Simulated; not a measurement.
# V_O (site 2) (−1) in a 72-atom cell of ThTi2O6 (C2/m), part 2 of 2

How does the lattice of ThTi2O6 (C2/m) respond to V_O (site 2) at charge −1, and which states lie at the filling edge? The model is a cell of 72 host atoms with 1 O taken out.

Plane-wave PAW DFT, PBEsol; relaxation and single points of a defect supercell at fixed charge in a uniform background.

So far: Starting point; Relaxing the atoms, PBEsol; Relaxation.

### 4. Levels and charges at this geometry

Level of this step: plane-wave PAW DFT, PBEsol; single point of a supercell at fixed charge in a uniform background; PAW set soft_1.

The energy is taken again at one point at (¼, ¼, ¼), on the same structure. This run also reports how far each state near the gap is spread, and the spin density at the nuclei.

The sampling is now one point at (¼, ¼, ¼).

qm1_M1.semi/input.yaml

```yaml
crystal:
  checkpoint: "../qm1_M1.relax_smeared.run"
  host: checkpoint
total_charge: -1
basis:
  ecutwfc: 420
  xc_grid: 2
hamiltonian:
  xc: pbesol
  pseudopotentials: { kind: paw, paw: { folder: soft_1 }, xc_functional: pbe }
kpoints:
  mp_grid: { grid: [1, 1, 1], shift: [0.25, 0.25, 0.25] }
magnetization:
  spin_polarized: true
  initial_magnetization: 1
  spin_locking: { lock_magnetization: hard }
scf:
  occupations: { method: fermi_dirac, width: 0.01 }
  max_iter: 60
output:
  forces: true
  charged_corrections:
    epsilon: [[5.55, 0.0, 0.29], [0.0, 5.68, 0.0], [0.29, 0.0, 5.39]]
    static_epsilon: [[24.55, 0.0, 6.17], [0.0, 40.35, 0.0], [6.17, 0.0, 27.77]]
    defect_position: [0.172551, 0.601852, 0.553047]
  eigenvalues: true
  eigenstates: { localisation: true }
  populations: true
  efg: {}
  write_density: true
  write_potential: true
  volumetric_format: npy
checkpoint:
  read: "../qm1_M1.relax_smeared.run"
  write: "../qm1_M1.semi.run"
  compress: false
  write_wavefunctions: false
  write_every: 100000
```

The run is started by

```console
$ dft run input.yaml --threads 4 --pin off --max-ram 17899MiB --backend cpu --events-out ev --progress --plain --runs-dir out
```

Numbers of over 12 decimals in the logs are rounded to 6 here.

What it wrote:

```text
[...]
crystal.checkpoint: the structure is that of <dir>, a `relax` run, at its step 8: its result, under pbesol at a charge of -1 e; 71 atoms read, 0 with a starting moment; crystal.structure_sha256 for this input is
Th: projections on atomic orbitals take those of the free atom [Xe 4f14 5d10] 5f0 6s2 6p6 6d2 7s2, of charge +0.00 (hamiltonian.pseudopotentials.projection_atoms); [...]
Th: output.efg is read without spin–orbit coupling, which moves field gradients at and beside such atoms by some per cent and up to a factor of two; PAW files take it under magnetization.noncollinear and magnetization.spin_orbit
[...]
Crystal: 71 atoms, lattice volume = 914.134 Å³
Basis set: ecut = 420 eV, 17877 PW (Γ), exchange–correlation on 108×144×180 points (8 copies of the dense FFT grid, shifted against one another)
Bands: 357, of which v1, the nominal top of the filled ones, is band 286 counted from 1 (285 counted from 0)
Symmetry: 1 space group operations
[...]
k-points: 1
[...]
Stability of the state it starts from, as read at its close in the collinear treatment: not read negative (Ritz values of 1 − χ₀K, real part plus size of imaginary part, from 0.51 to 1.3, by its mixing steps under no symmetry); [...]
[...]
SCF iter  19: F=-170542.568322 eV  HF=-170542.568322 eV  |F-HF|=1.46e-9  |Δ(HF+E_count)|=   3.61e-9  Δρ=4.52e-7 (↑4.52e-7 ↓3.07e-7)  dr2=8.42e-9  dr2_m=2.15e-10  M=1.000 μB ∫|m|=2.852 μB  ethr=4.29e-12  ⟨swp⟩=8.0  Hψ=3302  notcnv=0
SCF 1 converged in 19 iterations: F = -170542.568322 eV  dr2 = 8.42e-9
[...]
SCF converged after 19 iterations
[...]
Magnetization: 1.0000 μB (286.0000 up, 285.0000 down)
Absolute magnetization: 2.8893 μB (∫|ρ↑−ρ↓|, with the PAW one-centre terms)
[...]
Per-site moments (μB) at R_I (Å): [(0.00207736, 0.955438), (0.080205, 0.771793), (0.114602, 0.762711), [... 68 left out ...]
Free energy (F): -170542.568322 eV
[...]
Internal energy: -170542.562712 eV  (E = F + TS)
E sigma→0 (E₀):  -170542.565517 eV
Entropy (-TS):   -0.005610 eV (-0.079 meV/atom)
Fermi energy:    11.641559 (↑ 11.641567, ↓ 11.459584) eV
[...]
--- Forces (eV/Å), atoms counted from 1 ---
  atom   1  Th    -0.01899142     0.00607078     0.00522125
  atom   2  Ti     0.12405633    -0.02496628    -0.04038494
  [... 6 atoms left out ...]
  atom   9  O     -0.02188746    -0.00565834    -0.10623873
  [... 4 atoms left out ...]
  atom  14  O      0.07284022    -0.00678201    -0.05203608
  [... 10 atoms left out ...]
  atom  25  O     -0.09746386     0.00916411     0.03088248
  [... 2 atoms left out ...]
  atom  28  Th    -0.04596110    -0.00944046    -0.02741182
  atom  29  Ti     0.07498659     0.01895757    -0.06614033
  [... 1 atom left out ...]
  atom  31  O      0.06301824     0.04055292    -0.03649831
  [... 2 atoms left out ...]
  atom  34  O     -0.01137973    -0.00164545    -0.03175157
  [... 25 atoms left out ...]
  atom  60  O     -0.09247423    -0.00461990     0.02851955
  [... 2 atoms left out ...]
  atom  63  Th    -0.04903974     0.01789378    -0.02412096
  [... 2 atoms left out ...]
  atom  66  O      0.05832051    -0.06344574    -0.04521542
  [... 5 atoms left out ...]
  max |Σ_I F_I| component: 1.47e-5 eV/Å
--- PAW observables at the nuclei: V_zz in 10²¹ V/m², potentials from the cell's mean, atoms counted from 1 ---
  [... 16 lines on atoms farther from the defect left out ...]
  atom   9  O  V_zz =    -2.066677   η = 0.2087   by run symmetry: allowed
            electrostatic potential = -625.974619 V   contact ρ = 2148.057849 e/Å³   contact ρ_s (e/Å³): all electrons -0.004154, valence +0.001887
  [... 8 lines on atoms farther from the defect left out ...]
  atom  14  O  V_zz =    +2.045726   η = 0.4551   by run symmetry: allowed
[...]
atom  25  O  V_zz =    +0.856010   η = 0.9794   by run symmetry: allowed
[...]
atom  28  Th V_zz =   +56.640079   η = 0.3837   by run symmetry: allowed
[...]
atom  29  Ti V_zz =    +4.952469   η = 0.1234   by run symmetry: allowed
[...]
atom  31  O  V_zz =    +1.977399   η = 0.6542   by run symmetry: allowed
[...]
atom  34  O  V_zz =    +1.934834   η = 0.6052   by run symmetry: allowed
[...]
atom  60  O  V_zz =    +0.848625   η = 0.9817   by run symmetry: allowed
[...]
atom  63  Th V_zz =   +56.753871   η = 0.3839   by run symmetry: allowed
[...]
atom  66  O  V_zz =    +1.989544   η = 0.6600   by run symmetry: allowed
[...]
F Makov-Payne    = n/a  (the rows are of the electrons' constant alone; dft place-levels tells what screens the charge)
[...]
--- Band table (eV) ---
[...]
--- Löwdin populations: 71 sites ---
  site symbol       q [e]    m [muB]
     0     Th     10.9508     0.0045
     1     Ti     10.6720     0.1222
  [... 6 atoms left out ...]
     8      O      6.5157     0.0046
  [... 4 atoms left out ...]
    13      O      6.6930     0.0015
  [... 10 atoms left out ...]
    24      O      6.5988    -0.0030
  [... 2 atoms left out ...]
    27     Th     11.0501    -0.2071
    28     Ti     10.7868    -0.1620
  [... 1 atom left out ...]
    30      O      6.6871    -0.0031
  [... 2 atoms left out ...]
    33      O      6.6039    -0.0040
  [... 25 atoms left out ...]
    59      O      6.5987    -0.0031
  [... 2 atoms left out ...]
    62     Th     11.0475    -0.2045
  [... 2 atoms left out ...]
    65      O      6.6870    -0.0028
  [... 5 atoms left out ...]
  spilling = 0.003270 (of n_electrons = 571.000000)
```

Run time: 2.1 min. Hardware: 4 threads of Arm Neoverse V2, shared host; peak memory 3.4 GiB; 8.1 min of CPU time.

The column dr2 measures how far the density is from self-consistency, as an energy; F and HF (Harris–Foulkes) agree once it is small.

Under PBEsol at one point at (¼, ¼, ¼) the largest force component on this structure is 0.22 eV/Å, so it isn't at rest in these settings.

From eigenstates.tsv, first k-point; energies on the run's zero. The participation number counts the atoms that a state is spread over, of 71; bands count from 0.

```tsv
spin	band	energy (eV)	occupation	participation	largest share on	share
down	279	8.182	1.00	31.9	O18	0.09
down	280	8.245	1.00	34.5	O35	0.07
down	281	8.265	1.00	36.8	O53	0.07
down	282	8.290	1.00	33.2	O18	0.06
down	283	8.315	1.00	31.4	O33	0.07
down	284	11.187	1.00	7.2	Ti29	0.30
down	285	11.732	0.00	18.7	Ti21	0.09
down	286	11.820	0.00	16.9	Ti56	0.10
down	287	11.881	0.00	16.4	Ti29	0.18
down	288	11.905	0.00	20.2	Ti29	0.13
down	289	11.918	0.00	21.1	Ti65	0.10
up	280	8.240	1.00	34.3	O35	0.07
up	281	8.266	1.00	37.1	O53	0.07
up	282	8.291	1.00	34.5	O25	0.06
up	283	8.317	1.00	30.8	O33	0.07
up	284	11.534	1.00	23.6	Ti64	0.08
up	285	11.616	0.93	18.4	Ti38	0.11
up	286	11.672	0.04	14.6	Ti56	0.11
up	287	11.677	0.03	22.0	Ti3	0.08
up	288	11.796	0.00	15.0	Ti65	0.16
up	289	11.867	0.00	19.3	Ti21	0.09
up	290	11.915	0.00	23.1	Ti11	0.10
```

Under PBEsol at one point at (¼, ¼, ¼), the highest filled state is spin up, spread over 18 of 71 atoms, and the lowest empty one, 0.06 eV above it, is spin up, spread over 15 of 71 atoms.

Löwdin populations of the atoms near the centre, and their excess over far atoms of the same element, which can also hold differences between inequivalent host sites (the log counts sites from 0):

```tsv
atom	distance from the centre (Å)	electrons	excess
Ti29	2.00	10.787	0.112
Th28	2.37	11.050	0.095
Th63	2.38	11.047	0.092
O66	2.46	6.687	0.092
O31	2.47	6.687	0.092
O9	2.48	6.516	-0.079
O34	2.68	6.604	0.009
O60	3.12	6.599	0.004
```

The largest moments in the atoms' spheres: Ti64 0.12, Ti3 0.12, Ti38 0.11, Ti30 0.10, Ti65 0.09, Ti37 0.08 μB.

Spin density in the ac plane at fractional y = 0.602, through the centre, with atoms of Ti and O within 0.45 Å of it.

Values in units of 1e-2 e/Å³, 13 rows by 16 columns, each cell a mean:
```
-0.1  0.0  0.0  0.0  0.0  0.0  0.0  0.0  0.0  0.0  0.0  0.0  0.0  0.0  0.0 -0.2
-0.2 -0.1  0.0  0.0  0.0  0.0  0.0  0.0 -0.1  0.0  0.0  0.0  0.0  0.0  0.0 -0.1
 0.4 -0.5  0.9  0.3  0.0 -0.1  0.0  0.4  0.4  0.2  0.5  0.1  0.0  0.0  0.2  0.6
 0.8 -2.1  0.8 -0.8  0.0 -0.4 -0.5  0.9  6.5  8.0  8.8  1.5 -0.2 -0.6  0.1  0.0
-0.6 -6.0 -8.7 -2.5 -0.5 -0.1 -0.3  0.1  0.5  1.4  1.1  0.7  0.3 -0.1 -0.2  0.1
-2.4 -5.6 -7.7 -7.0 -4.4 -1.6 -0.1 -0.2 -0.1  0.1 -0.1  0.0  0.1 -0.1 -0.1 -0.2
-0.6 -2.2 -3.3 -3.6 -3.2 -1.9 -0.3 -0.4 -0.1  0.1  0.0 -0.2  0.0  0.0 -0.2 -0.3
-0.1 -0.1 -0.2 -0.4 -0.4 -0.2  0.0 -0.1  0.0 -0.1 -0.1  0.0  0.0 -0.1  0.0 -0.1
 0.0  0.0  0.0  0.0  0.0  0.0  0.0  0.0  0.0  0.0  0.0  0.0  0.0  0.0  0.0  0.0
 2.4  1.7  2.2  0.4  0.0  0.0  0.0  0.6  2.1  1.8  2.5  0.5  0.0 -0.1  0.0  0.6
 1.6  3.4  2.7  0.8  0.3  0.0  0.0  0.3  1.4  3.4  2.9  0.9  0.3 -0.1 -0.1  0.3
 0.2  0.2  0.0  0.2  0.1  0.0  0.0  0.1  0.2  0.2  0.0  0.2  0.1  0.0  0.0  0.0
 0.0  0.1  0.2  0.1  0.1  0.1  0.0  0.0  0.0  0.1  0.2  0.1  0.1  0.1  0.0  0.0
```
Columns run along a (7.6 Å), rows up along c (13.1 Å). Atoms in or near the plane, at fractional coordinates: Ti at (0.09, 0.20), O at (0.36, 0.20), O at (0.17, 0.05), Ti at (0.08, 0.71), O at (0.36, 0.69), Ti at (0.59, 0.20), O at (0.86, 0.20), O at (0.68, 0.05), Ti at (0.59, 0.69), O at (0.88, 0.69), O at (0.67, 0.55).

Electrostatic potential energy in the ac plane at fractional y = 0.602, through the centre, with atoms of Ti and O within 0.45 Å of it. With pseudopotentials it is smooth inside the atoms' cores, unlike the true potential.

Ten even steps from '_' (-32 eV) to '@' (14 eV), each cell a mean:
```
++##%%@@@@@@@@##++----++##%%@@@@@@%%##++==
####%%@@@@@@@@%%##******%%@@@@@@@@@@%%##**
%%%%@@@@@@@@@@@@@@%%%%%%@@@@@@@@@@@@@@@@%%
%%%%@@@@@@@@@@@@@@@@%%##@@@@@@@@@@@@@@@@@@
%%%%%%@@@@@@@@@@@@@@@@%%%%@@@@@@@@@@@@@@@@
--::--++%%@@@@@@@@%%##++==++%%@@@@@@@@@@##
..____..++##++==**%%==..____--####====****
==..____==##::__..****::____..++**..__..**
%%##****##%%%%++++%%%%##==--==##%%##++++%%
@@@@@@@@@@@@@@@@@@@@@@@@##====##@@@@@@@@@@
%%@@@@@@@@@@@@%%####%%%%**..__::##%%%%####
**%%@@@@@@@@%%##**++++##%%++::--##%%**++++
++##%%@@@@@@@@##**====++##%%@@@@@@%%**====
**##%%@@@@@@@@@@%%##**##%%%%@@@@@@@@%%##**
%%%%@@@@@@@@@@@@@@%%%%%%%%@@@@@@@@@@@@@@%%
%%%%@@@@@@@@@@@@@@@@%%%%@@@@@@@@@@@@@@@@@@
%%%%%%@@@@@@@@@@@@@@@@%%%%@@@@@@@@@@@@@@@@
++--==**%%@@@@@@@@%%**==--++##@@@@%%%%@@##
..____..++##--::==##==______--##++..::++**
==______--##--__..++**::____..****::..--##
%%**====**%%@@####%%@@##++==++##@@@@%%%%@@
@@%%==--++%%@@@@@@@@@@@@##----**@@@@@@@@@@
%%%%::____++%%%%######%%**..__..##%%%%%%%%
**%%##==--**%%##++--==**%%**--==##%%##++++
```
Columns run along a (7.6 Å; values clipped at the 3rd and 97th percentile), rows up along c (13.1 Å). Atoms in or near the plane, at fractional coordinates: Ti at (0.09, 0.20), O at (0.36, 0.20), O at (0.17, 0.05), Ti at (0.08, 0.71), O at (0.36, 0.69), Ti at (0.59, 0.20), O at (0.86, 0.20), O at (0.68, 0.05), Ti at (0.59, 0.69), O at (0.88, 0.69), O at (0.67, 0.55).

Valence density in the ac plane at fractional y = 0.602, through the centre, with atoms of Ti and O within 0.45 Å of it. It is the smooth field of the valence electrons, not physical close to the nuclei.

Ten even steps from '_' (0.02 × 1e0 e/Å³) to '@' (8.15 × 1e0 e/Å³), each cell a mean:
```
__________________....____________________
__________________________________________
__________________________________________
..____________________..__________________
__________________________________________
..::::__________________..________________
--%%@@==..__::--..__..==%%**..__..::::..__
..==##==....--##++..__--%%%%--__..==##==..
______________::::..____......____..::::__
________________________..::::..__________
________________________..++%%==..________
__________________________::==--..________
__________________________________________
__________________________________________
__________________________________________
__________________________________________
__________________________________________
__....________________....________________
::##%%==__..::==::__..==@@##..__::====..__
..++%%++..__::**==..__::##%%--__..==++::__
____....______....________..______________
____::--::______________..----..__________
____==%%**::____________..++@@++..________
____..::--..______..______..--::..________
```
Columns run along a (7.6 Å), rows up along c (13.1 Å). Atoms in or near the plane, at fractional coordinates: Ti at (0.09, 0.20), O at (0.36, 0.20), O at (0.17, 0.05), Ti at (0.08, 0.71), O at (0.36, 0.69), Ti at (0.59, 0.20), O at (0.86, 0.20), O at (0.68, 0.05), Ti at (0.59, 0.69), O at (0.88, 0.69), O at (0.67, 0.55).

From the caveats of place-levels on the PBEsol run of this state at one point at (¼, ¼, ¼), each cut to its opening words:

- charge −1 (1 μB): how wide its charge is, is not read beside other atoms or cores, and a band state would take no correction
- charge −1 (1 μB): a band-filling correction moves a carrier to the host's band edge, which changes its energy by -0.165 eV
- charge −1 (1 μB): its alignment with the host at atomic sites is doubtful: the mean over the far sites moves by -0.0508 eV from their farther parts to their nearer, more than [...]
- charge −1 (1 μB): the host's ions (past the first shell or, of a walk that freed a part, those that it held) aren't shown at rest: they stand up to 0.189 Å off their sites, 1.61 [...]
- charge −1 (1 μB): its sublattices stand up to 0.0224 Å off the host's, which by the two runs' forces adds about -0.01 eV to its energy against the host's, and moves the band [...]
- charge −1 (1 μB): its displacements don't fall off away from the defect: farther atoms stand 0.023 Å off the host's places

### 5. Outcome

```json
{
 "charge": "−1",
 "total moment": "1.00 μB, locked in the input",
 "energy gained in the first finished relaxation of this state as set up": "1.73 eV, from the randomly displaced start",
 "largest displacement from the ideal sites": "0.19 Å",
 "atoms nearest to the centre": "Ti 2.00, Th 2.37, Th 2.38, O 2.46, O 2.47, O 2.48 Å",
 "highest filled state at the first k-point": "spin up, spread over 18 of 71 atoms",
 "lowest empty state at the first k-point": "0.06 eV above it, spin up, spread over 15 of 71 atoms",
 "largest moment in an atom's sphere": "0.12 μB on Ti64, 4.2 Å from the centre; 2 others come within a tenth of that"
}
```

At charge −1 the cell relaxes by 1.73 eV from its start (a figure that depends in part on that start) in its first finished relaxation; after the last one (PBEsol) atoms stand up to 0.19 Å from the ideal sites; at the first k-point the highest filled state is spread over 18 of 71 atoms and the lowest empty one lies 0.06 eV above it. place-levels (PBEsol) holds charge −1 at 1 μB, and puts (0/−1) at 3.06 eV (with band filling) above the valence top, with a gap of 2.98 eV. The energy fell by 1.734 eV from the randomly displaced start; against the sites as typed, O66 ends farthest off, by 0.19 Å, once the mean shift is taken out. Under PBEsol at one point at (¼, ¼, ¼), the place-levels run that reads this state adds a band-filling term of -0.16 eV, which it does where it finds carriers beyond a band edge of the host. Fixed occupations did not converge here, and a width of 0.01 eV did. Limits: one k-point off the zone centre stands for the whole zone; the images are only 7.6 Å apart; PBEsol makes the gap too small and tends to spread out bound carriers; spin–orbit coupling, which can matter with heavy atoms, is left out; force components of up to 0.22 eV/Å remain in a run at the final settings.

[Logs are printed without paths, hosts, clocks, repeated set-up lines and the standing remarks that a program may print on its own settings, such as how far it seeks lower states.]

[Hosts, paths, dates, database ids (printed as entryN), source tags and the programs' standing remarks are cut or masked in the printed files.]

[A defect's name tells the site on which it was built; relaxed atoms can leave that site.]

[For some hosts the program warned that the k-mesh of the response run may be too coarse for force constants and the static dielectric constant; such warnings are not shown here.]
